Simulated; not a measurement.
In doubt: masses and optical values from hybrid runs of this build are listed as unsure (in some of the runs), which bears on the screening that GW takes from such a start.

The crystal is ZrO2 (P2_1/c).

The structure is monoclinic, space group P2_1/c (No. 14). Conventional cell: a = 5.149 Å, b = 5.202 Å, c = 5.323 Å, α = 90.00°, β = 99.16°, γ = 90.00°. Nearest to Zr lie 7 O at 2.05 to 2.27 Å. O has 4 Zr at 2.15 to 2.27 Å nearest. Nearest to O lie 3 Zr at 2.05 to 2.16 Å. Farther neighbours and most contacts between anions are not listed.

```xyz
12
Lattice="5.1487 0.0000 0.0000 0.0000 5.2023 0.0000 -0.8478 0.0000 5.2552" Properties=species:S:1:pos:R:3 pbc="T T T"
Zr    1.2449    0.2065    1.0983
Zr    3.4799    2.8077    1.5293
Zr    3.0560    4.9958    4.1568
Zr    0.8210    2.3946    3.7259
O     1.9055    3.9324    2.5183
O     2.8193    1.3313    0.1093
O     2.3954    1.2699    2.7369
O     1.4816    3.8710    5.1459
O     0.0637    1.7246    1.8199
O     4.6611    4.3257    0.8077
O     4.2372    3.4777    3.4353
O    -0.3601    0.8766    4.4474
```

The cell and positions come from the Crystallography Open Database and are kept as given unless a step says otherwise. PAW set soft_2, made with PBE.

Gaps computed with an electronic-structure code without a self-energy: HSE06 5.22 eV, r2SCAN 4.17 eV and PBE0 5.98 eV.

Estimate the G0W0@HSE06 gap with 4×4×4 mesh, 771 empty bands, screening to 180 eV, default PAW files.

About 5.77 eV: on its mesh the run moves the gap from 5.22 eV by +0.55 eV. Among the scalar-relativistic levels given, PBE0 is nearest (+0.21 eV). Bands and cutoff are finite, so the gap is not at the basis limit. The miss can reach some tenths of an eV and take either sign; the mesh is an error of its own. The many-body steps are scalar-relativistic: spin-orbit coupling is not in them.

Wall times in the study that this comes from, which may hold more runs than are used here (ZrO2, 12 atoms), all on 1 × NVIDIA H100 80GB HBM3 (shared by up to 6 runs) with 3 threads of AMD EPYC 7R13 (Zen 3), shared host:

| run | level | k-mesh | cutoff | empty bands | screening cutoff | frequencies | runs | wall time |
| --- | --- | --- | --- | --- | --- | --- | --- | --- |
| SCF and bands | r2SCAN | 4×4×4 | 500 eV | – | – | – | 2 | 13 to 15 s each |
| G0W0 | r2SCAN | 2×2×2 to 4×4×4 | 500 eV to 1050 eV | 126 to 1144 | 54 eV to 234 eV | contour deformation; plasmon pole | 6 | 25 s to 13 min each |
| SCF and bands | HSE06 | 4×4×4 | 420 eV | – | – | – | 1 | 63 s |
| SCF and bands | r2SCAN, spin-orbit | 4×4×4 | 500 eV | – | – | – | 1 | 17 s |
| G0W0 | HSE06 | 4×4×4 | 420 eV | 771 | 180 eV | contour deformation | 1 | 6.5 min |
| SCF and optical response | r2SCAN | 4×4×4 | 500 eV | – | – | – | 1 | 1.8 min |
| dielectric response | r2SCAN | 4×4×4 | 500 eV | – | – | – | 1 | 1.8 min |
| G0W0 (altered settings) | r2SCAN | 2×2×2 | 500 eV | 319 | 100 eV | contour deformation | 1 | 20 s |
| G0W0 | r2SCANh | 2×2×2 | 500 eV | 319 | 100 eV | contour deformation | 1 | 64 s |
| SCF and bands | PBE0 | 4×4×4 | 420 eV | – | – | – | 1 | 78 s |
| SCF and bands | LDA | 4×4×4 | 420 eV | – | – | – | 1 | 13 s |

[Paths, hosts, dates, memory and timing lines, banners, echoed tables and standing remarks are left out of the program output.]

[Logs are printed without paths, hosts, clocks, repeated set-up lines and the standing remarks that a program may print on its own settings, such as how far it seeks lower states.]

[Runs of the session that timed out or met a known fault of the program may be left out.]

[Cells called generated may have been cut or substituted from an entry of the Crystallography Open Database or the Materials Project.]

[Hosts, paths, dates, database ids (printed as entryN), source tags and the programs' standing remarks are cut or masked in the printed files.]
